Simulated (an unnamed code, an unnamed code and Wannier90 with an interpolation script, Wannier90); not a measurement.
Rows from a G0W0 calculation on MgTePb2O6 (Elpasolite) (unnamed code; G0W0 on LDA, plane waves, PAW; 4×4×4 mesh, 478 empty bands, screening to 140 eV), in eV. Spin-orbit coupling is left out.

```csv
row,Σx,Σc,Vxc,Z
A,-23.70,3.13,-20.13,0.76
B,-24.36,3.22,-20.80,0.76
C,-8.35,-4.20,-13.45,0.82
D,-16.28,-4.42,-22.18,0.77
E,-9.54,-3.60,-13.89,0.82
F,-26.44,4.81,-21.21,0.73
```

**Question.** Which rows are filled states and which are empty ones, and how can one tell?

Filled: A, B and F. Empty: C, D and E. The sign of Σc tells: for a filled state bare exchange, which holds its interaction with itself, lies below Vxc (Σx − Vxc is -3.6 eV or lower here) and screening gives part back as a positive Σc. For an empty state Σx lies above Vxc (+4.4 eV or more) and the Coulomb hole leaves Σc negative.

Cost of the run (unnamed code, G0W0, LDA, MgTePb2O6, 10 atoms, k-mesh 4×4×4, cutoff 420 eV, 478 empty bands, screening cutoff 140 eV, contour deformation): 7 min of wall time on 8 threads of Arm Neoverse N1, shared host.

[Paths, hosts, dates, memory and timing lines, banners, echoed tables and standing remarks are left out of the program output.]

[Logs are printed without paths, hosts, clocks, repeated set-up lines and the standing remarks that a program may print on its own settings, such as how far it seeks lower states.]

[Runs of the session that timed out or met a known fault of the program may be left out.]

[Hosts, paths, dates, database ids (printed as entryN), source tags and the programs' standing remarks are cut or masked in the printed files.]
